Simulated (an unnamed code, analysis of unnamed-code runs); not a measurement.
# Local vibrational mode of the N-H pair in ZnO (PBE)

Aim: the local vibrational mode of the N-H pair in ZnO, to be set beside the measurement. Set-up: PBE, 72-site cell, PBE lattice, 350 eV, k: the single point 1/4 1/4 1/4. The model is a cell of 72 host atoms with N put on another atom's site and H put in between. The frequencies come from force constants among the defect atom and its neighbours, with the masses of the isotopes named. This set-up takes another basis size than the usual one.

**The experiment.** N-H stretch, 1H: 3150.6 cm⁻¹, by FTIR absorption (quoted in “Hydrogen-related defects in hydrothermally grown ZnO studied by Fourier Transform Infrared Spectroscopy”, 2010, Halvard Haug, quoting earlier work (2007)). N-D stretch, 2H: 2339.7 cm⁻¹, by FTIR absorption (quoted in “Hydrogen-related defects in hydrothermally grown ZnO studied by Fourier Transform Infrared Spectroscopy”, 2010, Halvard Haug, quoting earlier work (2007)).

Calculated with the unnamed code; plane-wave PAW DFT, PBE; relaxation of all atoms of a defect supercell.

### 1. The starting structure

The cell holds 73 atoms: 36 Zn, 35 O, 1 N and 1 H. Cell: a = 9.829 Å, b = 9.829 Å, c = 10.572 Å, α = 90.0°, β = 90.0°, γ = 120.0°. It derives from ZnO (space group P6_3mc). Nearest the centre at fractional (0.502, 0.584, 0.424): H73 at 0.52 Å, N36 at 0.52 Å, Zn46 at 1.88 Å, Zn38 at 1.88 Å, Zn33 at 1.90 Å, Zn14 at 2.52 Å, O68 at 2.87 Å, O60 at 2.87 Å.

The host's primitive cell comes from a first run (plane-wave PAW DFT, PBE; relaxation of the host's cell and atoms): vectors of 3.276, 3.276 and 5.286 Å. That is 12.29 Å³ an atom, 3.2 % over the diffraction cell's volume. The supercell is built on it.

### 2. Relaxation, charge 0

Every later number rests on the structure around the defect, so the atoms are relaxed at the host's lattice first.

File relax/input.yaml:

```yaml
relax:
  f_tol: 0.01
  max_steps: 80
  random_displacement: { amplitude: 0.02, seed: 535 }
crystal:
  lattice:
    - [9.82922723, 0.0, 0.0]
    - [-4.91461362, 8.51236048, 0.0]
    - [0.0, 0.0, 10.57248799]
  atoms:
    - { symbol: Zn, position: [0.111111111, 0.222222222, 0.249951464] }
    - { symbol: Zn, position: [0.222222222, 0.111111111, -4.8536e-05] }
    - { symbol: O, position: [0.222222222, 0.111111111, 0.189553536] }
    - { symbol: O, position: [0.111111111, 0.222222222, 0.439553536] }
    - { symbol: Zn, position: [0.111111111, 0.222222222, 0.749951464] }
    - { symbol: Zn, position: [0.222222222, 0.111111111, 0.499951464] }
    - { symbol: O, position: [0.222222222, 0.111111111, 0.689553536] }
    - { symbol: O, position: [0.111111111, 0.222222222, 0.939553536] }
    - { symbol: Zn, position: [0.111111111, 0.555555556, 0.249951464] }
    - { symbol: Zn, position: [0.222222222, 0.444444444, -4.8536e-05] }
    - { symbol: O, position: [0.222222222, 0.444444444, 0.189553536] }
    - { symbol: O, position: [0.111111111, 0.555555556, 0.439553536] }
    - { symbol: Zn, position: [0.111111111, 0.555555556, 0.749951464] }
    - { symbol: Zn, position: [0.222222222, 0.444444444, 0.499951464] }
    - { symbol: O, position: [0.222222222, 0.444444444, 0.689553536] }
    - { symbol: O, position: [0.111111111, 0.555555556, 0.939553536] }
    - { symbol: Zn, position: [0.111111111, 0.888888889, 0.249951464] }
    - { symbol: Zn, position: [0.222222222, 0.777777778, -4.8536e-05] }
    - { symbol: O, position: [0.222222222, 0.777777778, 0.189553536] }
    - { symbol: O, position: [0.111111111, 0.888888889, 0.439553536] }
    - { symbol: Zn, position: [0.111111111, 0.888888889, 0.749951464] }
    - { symbol: Zn, position: [0.222222222, 0.777777778, 0.499951464] }
    - { symbol: O, position: [0.222222222, 0.777777778, 0.689553536] }
    - { symbol: O, position: [0.111111111, 0.888888889, 0.939553536] }
    - { symbol: Zn, position: [0.444444444, 0.222222222, 0.249951464] }
    - { symbol: Zn, position: [0.555555556, 0.111111111, -4.8536e-05] }
    - { symbol: O, position: [0.555555556, 0.111111111, 0.189553536] }
    - { symbol: O, position: [0.444444444, 0.222222222, 0.439553536] }
    - { symbol: Zn, position: [0.444444444, 0.222222222, 0.749951464] }
    - { symbol: Zn, position: [0.555555556, 0.111111111, 0.499951464] }
    - { symbol: O, position: [0.555555556, 0.111111111, 0.689553536] }
    - { symbol: O, position: [0.444444444, 0.222222222, 0.939553536] }
    - { symbol: Zn, position: [0.444444444, 0.555555556, 0.249951464] }
    - { symbol: Zn, position: [0.555555556, 0.444444444, -4.8536e-05] }
    - { symbol: O, position: [0.555555556, 0.444444444, 0.189553536] }
    - { symbol: "N", position: [0.444444444, 0.555555556, 0.439553536] }
    - { symbol: Zn, position: [0.444444444, 0.555555556, 0.749951464] }
    - { symbol: Zn, position: [0.555555556, 0.444444444, 0.499951464] }
    - { symbol: O, position: [0.555555556, 0.444444444, 0.689553536] }
    - { symbol: O, position: [0.444444444, 0.555555556, 0.939553536] }
    - { symbol: Zn, position: [0.444444444, 0.888888889, 0.249951464] }
    - { symbol: Zn, position: [0.555555556, 0.777777778, -4.8536e-05] }
    - { symbol: O, position: [0.555555556, 0.777777778, 0.189553536] }
    - { symbol: O, position: [0.444444444, 0.888888889, 0.439553536] }
    - { symbol: Zn, position: [0.444444444, 0.888888889, 0.749951464] }
    - { symbol: Zn, position: [0.555555556, 0.777777778, 0.499951464] }
    - { symbol: O, position: [0.555555556, 0.777777778, 0.689553536] }
    - { symbol: O, position: [0.444444444, 0.888888889, 0.939553536] }
    - { symbol: Zn, position: [0.777777778, 0.222222222, 0.249951464] }
    - { symbol: Zn, position: [0.888888889, 0.111111111, -4.8536e-05] }
    - { symbol: O, position: [0.888888889, 0.111111111, 0.189553536] }
    - { symbol: O, position: [0.777777778, 0.222222222, 0.439553536] }
    - { symbol: Zn, position: [0.777777778, 0.222222222, 0.749951464] }
    - { symbol: Zn, position: [0.888888889, 0.111111111, 0.499951464] }
    - { symbol: O, position: [0.888888889, 0.111111111, 0.689553536] }
    - { symbol: O, position: [0.777777778, 0.222222222, 0.939553536] }
    - { symbol: Zn, position: [0.777777778, 0.555555556, 0.249951464] }
    - { symbol: Zn, position: [0.888888889, 0.444444444, -4.8536e-05] }
    - { symbol: O, position: [0.888888889, 0.444444444, 0.189553536] }
    - { symbol: O, position: [0.777777778, 0.555555556, 0.439553536] }
    - { symbol: Zn, position: [0.777777778, 0.555555556, 0.749951464] }
    - { symbol: Zn, position: [0.888888889, 0.444444444, 0.499951464] }
    - { symbol: O, position: [0.888888889, 0.444444444, 0.689553536] }
    - { symbol: O, position: [0.777777778, 0.555555556, 0.939553536] }
    - { symbol: Zn, position: [0.777777778, 0.888888889, 0.249951464] }
    - { symbol: Zn, position: [0.888888889, 0.777777778, -4.8536e-05] }
    - { symbol: O, position: [0.888888889, 0.777777778, 0.189553536] }
    - { symbol: O, position: [0.777777778, 0.888888889, 0.439553536] }
    - { symbol: Zn, position: [0.777777778, 0.888888889, 0.749951464] }
    - { symbol: Zn, position: [0.888888889, 0.777777778, 0.499951464] }
    - { symbol: O, position: [0.888888889, 0.777777778, 0.689553536] }
    - { symbol: O, position: [0.777777778, 0.888888889, 0.939553536] }
    - { symbol: H, position: [0.560109001, 0.613387999, 0.408066536] }
basis:
  ecutwfc: 350
  xc_grid: 2
hamiltonian:
  xc: pbe
kpoints:
  mp_grid: { grid: [1, 1, 1], shift: [0.25, 0.25, 0.25] }
scf:
  occupations: { method: fermi_dirac, width: 0.01 }
  max_iter: 120
output:
  forces: true
checkpoint:
  write: "../relax.run"
  compress: false
  write_wavefunctions: true
  write_every: 100000
```

The run is started by

```bash
$ dft run input.yaml --threads 2 --pin off --max-ram 4710MiB --backend cpu --events-out ev --progress --plain --runs-dir out
```

Numbers of over 12 decimals in the logs are rounded to 6 here.

Log:

```text
[... repeated set-up lines and file paths are left out, and long positions are rounded to six places ...]
Warning: basis.ecutwfc = 350 eV is below the records' recommended 420 eV, and the density's cutoff is lower with it unless basis.ecutrho_ratio is high enough to keep the records' density cutoff: compare with a run at a higher cutoff
Engine: dft, aarch64-unknown-linux-gnu
Pseudopotentials: kind: paw
Pseudopotential: Zn, paw, valence charge 12, recommended cutoff 420 eV (normal), Zn.paw
Pseudopotential: O, paw, valence charge 6, recommended cutoff 420 eV (normal), O.paw
Pseudopotential: N, paw, valence charge 5, recommended cutoff 420 eV (normal), N.paw
Pseudopotential: H, paw, valence charge 1, recommended cutoff 420 eV (normal), H.paw
Functional definition: PBE
  parameter kappa = 0.804
  parameter beta = 0.066725
  exchange = pbe_x(kappa = kappa, mu = beta*pi^2/3)
  correlation = pbe_c(beta = beta)
Crystal: 73 atoms, lattice volume = 884.599 Å³
Basis set: ecut = 350 eV, 13059 PW (Γ), exchange–correlation on 120×120×144 points (8 copies of the dense FFT grid, shifted against one another)
Bands: 397, of which v1, the nominal top of the filled ones, is band 324 counted from 1 (323 counted from 0)
Symmetry: 1 space group operations
k-points: 1
Non-local potential: Zn, projectors of the file, l = 0: 2, l = 1: 2, l = 2: 3, l = 3: 1
Non-local potential: O, projectors of the file, l = 0: 2, l = 1: 2, l = 2: 1
Non-local potential: N, projectors of the file, l = 0: 2, l = 1: 2, l = 2: 1
Non-local potential: H, projectors of the file, l = 0: 2, l = 1: 1
PAW form: soft (Blöchl's): semilocal exchange-correlation on the pseudo side does not see the compensation charge
PAW one-centre angular grid: Zn, 590 points (default); XC on 64 Gauss nodes
PAW one-centre angular grid: O, 110 points (default); XC on 64 Gauss nodes
PAW one-centre angular grid: N, 110 points (default); XC on 64 Gauss nodes
PAW one-centre angular grid: H, 110 points (default); XC on 64 Gauss nodes
Initial density: superposition of atomic densities (neutral atoms: chi_scale 0, normalization atom), corrected by the library's trained network
Initial wavefunctions: pseudopotential atomic-orbital guess
Functional: x = pbe(κ = 0.804, μ = 0.219515), c = pbe(β = 0.066725)
SCF iter   1: F=—  HF=-139754.556007 eV  |F-HF|=—  |Δ(HF+E_count)|=         —  Δρ=5.71e-3  dr2=8.34e-2  ethr=1.77e-3  ⟨swp⟩=6.0  Hψ=1604  notcnv=0  defer=3
preconditioner: auto → Resta (q_TF=auto, 2.590 Å⁻¹)  ε∞=7.5  [insulator: Δε(μ)=2.292 eV  Ē_g=12.495 eV  σ=0.010 eV  W_gap=1.00  n_scr=242 (ndim 8)  ℏωp=31.8 eV  f_vac=0.042  D(μ)=0.00/eV (n_scr^D=0)  ε∞_Penn≈7.5]
SCF iter   2: F=—  HF=-139754.573615 eV  |F-HF|=—  |Δ(HF+E_count)|=   1.76e-2  Δρ=2.36e-3  dr2=1.14e-2  ethr=1.29e-5  ⟨swp⟩=2.0  Hψ=787  notcnv=0  defer=67
SCF iter   3: F=—  HF=-139754.585538 eV  |F-HF|=—  |Δ(HF+E_count)|=   1.19e-2  Δρ=1.20e-3  dr2=2.64e-3  ethr=1.76e-6  ⟨swp⟩=2.0  Hψ=624  notcnv=0  defer=67
SCF iter   4: F=—  HF=-139754.590286 eV  |F-HF|=—  |Δ(HF+E_count)|=   4.75e-3  Δρ=2.83e-4  dr2=4.09e-4  ethr=4.07e-7  ⟨swp⟩=2.0  Hψ=660  notcnv=0  defer=67
SCF iter   5: F=—  HF=-139754.592516 eV  |F-HF|=—  |Δ(HF+E_count)|=   2.23e-3  Δρ=6.36e-5  dr2=6.13e-5  ethr=6.31e-8  ⟨swp⟩=2.0  Hψ=619  notcnv=0  defer=67
SCF iter   6: F=—  HF=-139754.592547 eV  |F-HF|=—  |Δ(HF+E_count)|=   3.10e-5  Δρ=4.08e-5  dr2=1.73e-5  ethr=9.46e-9  ⟨swp⟩=3.0  Hψ=655  notcnv=0  defer=67
SCF iter   7: F=-139754.592545 eV  HF=-139754.592545 eV  |F-HF|=1.59e-7  |Δ(HF+E_count)|=   2.13e-6  Δρ=1.26e-5  dr2=1.09e-6  ethr=3.86e-10  ⟨swp⟩=3.0  Hψ=1360  notcnv=0
SCF 1 converged in 7 iterations: F = -139754.592545 eV  dr2 = 1.09e-6
  greatest PAW one-centre occupation: 0.987 electrons in one spin orbital (limit 2), on the Zn atom at site 56 (counted from 0), in its partial waves of l = 2
relax step   1: F+E_penalty+E_count = -139754.59254516 eV  Δ(F+E_penalty+E_count) = +0.000e0 eV  max|allowed force component| = 1.060e0 eV/Å  Δτ_max = 0.0000 Å  (7 SCF iters, dr2 threshold 2.50e-6 eV, accepted)
[... the SCF cycles and remarks between the steps are left out from here to the last step ...]
relax step   2: F+E_penalty+E_count = -139754.92072499 eV  Δ(F+E_penalty+E_count) = -3.282e-1 eV  max|allowed force component| = 5.404e-1 eV/Å  Δτ_max = 0.0918 Å  (6 SCF iters, dr2 threshold 7.02e-5 eV, accepted)
relax step   3: F+E_penalty+E_count = -139755.06481777 eV  Δ(F+E_penalty+E_count) = -1.441e-1 eV  max|allowed force component| = 9.348e-1 eV/Å  Δτ_max = 0.1377 Å  (7 SCF iters, dr2 threshold 1.83e-5 eV, accepted)
relax step   4: F+E_penalty+E_count = -139755.07999141 eV  Δ(F+E_penalty+E_count) = -1.517e-2 eV  max|allowed force component| = 1.656e-1 eV/Å  Δτ_max = 0.0836 Å  (5 SCF iters, dr2 threshold 1.00e-4 eV, accepted)
relax step   5: F+E_penalty+E_count = -139755.08452216 eV  Δ(F+E_penalty+E_count) = -4.531e-3 eV  max|allowed force component| = 3.493e-2 eV/Å  Δτ_max = 0.0601 Å  (7 SCF iters, dr2 threshold 1.71e-6 eV, accepted)
relax step   6: F+E_penalty+E_count = -139755.08594453 eV  Δ(F+E_penalty+E_count) = -1.422e-3 eV  max|allowed force component| = 1.076e-2 eV/Å  Δτ_max = 0.0103 Å  (7 SCF iters, accepted)
SCF iter   1: F=—  HF=-139755.083887 eV  |F-HF|=—  |Δ(HF+E_count)|=         —  Δρ=1.04e-4  dr2=4.05e-5  ethr=7.56e-8  ⟨swp⟩=4.0  Hψ=976  notcnv=0  defer=67
SCF iter   2: F=—  HF=-139755.085989 eV  |F-HF|=—  |Δ(HF+E_count)|=   2.10e-3  Δρ=5.35e-5  dr2=1.06e-5  ethr=6.25e-9  ⟨swp⟩=2.0  Hψ=744  notcnv=0  defer=67
SCF iter   3: F=—  HF=-139755.085987 eV  |F-HF|=—  |Δ(HF+E_count)|=   2.00e-6  Δρ=1.13e-5  dr2=8.74e-7  ethr=1.63e-9  ⟨swp⟩=2.0  Hψ=619  notcnv=0  defer=67
SCF iter   4: F=—  HF=-139755.085987 eV  |F-HF|=—  |Δ(HF+E_count)|=   1.40e-7  Δρ=4.41e-6  dr2=1.59e-7  ethr=1.35e-10  ⟨swp⟩=2.0  Hψ=649  notcnv=0  defer=67
SCF iter   5: F=-139755.085987 eV  HF=-139755.085987 eV  |F-HF|=2.38e-8  |Δ(HF+E_count)|=   1.63e-9  Δρ=1.95e-6  dr2=4.33e-8  ethr=1.54e-11  ⟨swp⟩=4.0  Hψ=1214  notcnv=0
SCF 7 converged in 5 iterations: F = -139755.085987 eV  dr2 = 4.33e-8
relax step   7: F+E_penalty+E_count = -139755.08598679 eV  Δ(F+E_penalty+E_count) = -4.227e-5 eV  max|allowed force component| = 6.684e-3 eV/Å  Δτ_max = 0.0034 Å  (5 SCF iters, accepted)
NSCF: frozen V_eff on 1 k-points
the band table was solved once a step of the walk had ended and its energy, with any forces and stress, was formed, with the checks that follow a solve (1260 applications of the Hamiltonian). They found nothing against the state; [...]
SCF converged after 5 iterations
Free energy (F): -139755.085987 eV
Harris-Foulkes:  -139755.085987 eV  (|F-HF|=2.38e-8)
Internal energy: -139755.085987 eV  (E = F + TS)
E sigma→0 (E₀):  -139755.085987 eV
Fermi energy:    7.827481 eV
--- Per-component energies (eV) ---
  E_band       = 954.448032
  E_kinetic    = 10992.972204
  E_local      = -72747.309273  (includes V_loc(G=0)·N_el)
  E_nonlocal   = 23992.721291
  E_hartree    = 29863.845206
  E_xc         = -7555.866329
  E_vxc        = -5212.433583  (∫ρ·V_xc dr)
  E_paw        = -71604.687577  (= ΣΔE_a)
  E_vpaw       = -15799.433491  (= ΣTr[D̂ρ^β])
  E_aug_tail   = 0.247259  (compensation charges beyond the density's cutoff)
  E_ewald      = -52697.008768
  E_smearing   = -0.000000  (= −TS)
  E_closure    = 0.000000  (closes the sum)
  Σ components = -139755.085987   (vs F -139755.085987, Δ=0.00e0)
--- Forces (eV/Å), atoms counted from 1 ---
  atom   1  Zn     0.00011234    -0.00052645     0.00087937
  atom   2  Zn    -0.00053759    -0.00009962     0.00007546
  [... 11 atoms left out ...]
  atom  14  Zn     0.00103466    -0.00133521     0.00071917
  [... 18 atoms left out ...]
  atom  33  Zn    -0.00357939    -0.00073154    -0.00077340
  [... 1 atom left out ...]
  atom  35  O      0.00056300    -0.00083912    -0.00113640
  atom  36  N      0.00027612     0.00668376    -0.00025127
  [... 1 atom left out ...]
  atom  38  Zn     0.00177015     0.00142837    -0.00063529
  [... 4 atoms left out ...]
  atom  43  O     -0.00010990     0.00062084    -0.00073388
  [... 2 atoms left out ...]
  atom  46  Zn     0.00473049    -0.00152236    -0.00380433
  [... 13 atoms left out ...]
  atom  60  O     -0.00097982    -0.00051672     0.00033016
  [... 7 atoms left out ...]
  atom  68  O     -0.00169364     0.00048808     0.00104914
  [... 4 atoms left out ...]
  atom  73  H     -0.00011502    -0.00468848     0.00304427
  max |Σ_I F_I| component: 7.04e-5 eV/Å
--- Band table (eV) ---
  k-point 0: bands = ["-10.9405", "-10.8307", "-10.8101", "-10.7755", [... 389 left out ...] "16.7690", "16.7871", "16.8236", "16.8453"]
--- Relaxed structure (7 steps of the walk, 7 accepted, 0 SCFs on fresh bases) ---
  F+E_penalty+E_count = -139755.08598679 eV   max|allowed force component| = 6.684e-3 eV/Å
  atoms:
    - { symbol: Zn, position: [0.107726, 0.219400, 0.249526] }
    - { symbol: Zn, position: [0.220746, 0.109826, 0.000312] }
    [... 11 atoms left out ...]
    - { symbol: Zn, position: [0.236028, 0.450318, 0.494353] }
    [... 18 atoms left out ...]
    - { symbol: Zn, position: [0.431009, 0.549887, 0.241765] }
    [... 1 atom left out ...]
    - { symbol: O, position: [0.551827, 0.443146, 0.187672] }
    - { symbol: N, position: [0.465814, 0.566625, 0.435567] }
    [... 1 atom left out ...]
    - { symbol: Zn, position: [0.550616, 0.431595, 0.509342] }
    [... 4 atoms left out ...]
    - { symbol: O, position: [0.552051, 0.776582, 0.187215] }
    [... 2 atoms left out ...]
    - { symbol: Zn, position: [0.551289, 0.785133, 0.508452] }
    [... 13 atoms left out ...]
    - { symbol: O, position: [0.776109, 0.551982, 0.441304] }
    [... 7 atoms left out ...]
    - { symbol: O, position: [0.776799, 0.890078, 0.440955] }
    [... 4 atoms left out ...]
    - { symbol: H, position: [0.578693, 0.619990, 0.398287] }
```

The job ended after 4.2 min (2 threads of Arm Neoverse V1, shared host; peak memory 1.8 GiB).

Step by step:

```
step  energy less that of the first step (eV)  largest force component (eV/Å)
   1                                   0.0000                          1.0596
   2                                  -0.3282                          0.5404
   3                                  -0.4723                          0.9348
   4                                  -0.4874                          0.1656
   5                                  -0.4920                          0.0349
   6                                  -0.4934                          0.0108
   7                                  -0.4934                          0.0067
```

The atoms that moved most (Å, from the sites as typed, ahead of the random displacement):

```
atom      dx      dy      dz  length
 H73   0.150   0.057  -0.104   0.191
 N36   0.155   0.095  -0.042   0.187
Zn38   0.014  -0.108   0.099   0.147
Zn33  -0.105  -0.047  -0.087   0.144
Zn46  -0.078   0.064   0.090   0.135
Zn14   0.107   0.051  -0.059   0.132
 O11  -0.077  -0.042  -0.051   0.101
 O39   0.023  -0.020   0.073   0.080
```

Neighbours of the ideal centre at the end:

```
atom  distance (Å)
 N36         0.334
 H73         0.705
Zn46         1.993
Zn38         2.004
Zn33         2.018
Zn14         2.386
 O68         2.869
 O60         2.871
```

Neighbours of the added atoms: H73: N36 1.04, Zn33 2.08, Zn38 2.09 Å.

Read from the output:

| Property | Result |
| --- | --- |
| free energy | -139755.0860 eV |

The relaxation ends 6.8 meV an atom lower than the displaced start, with a largest force component of 0.0067 eV/Å.

[end of part 1 of 2]

[Logs are printed without paths, hosts, clocks, repeated set-up lines and the standing remarks that a program may print on its own settings, such as how far it seeks lower states.]

[Hosts, paths, dates, database ids (printed as entryN), source tags and the programs' standing remarks are cut or masked in the printed files.]

[For some hosts the program warned that the k-mesh of the response run may be too coarse for force constants and the static dielectric constant; such warnings are not shown here.]
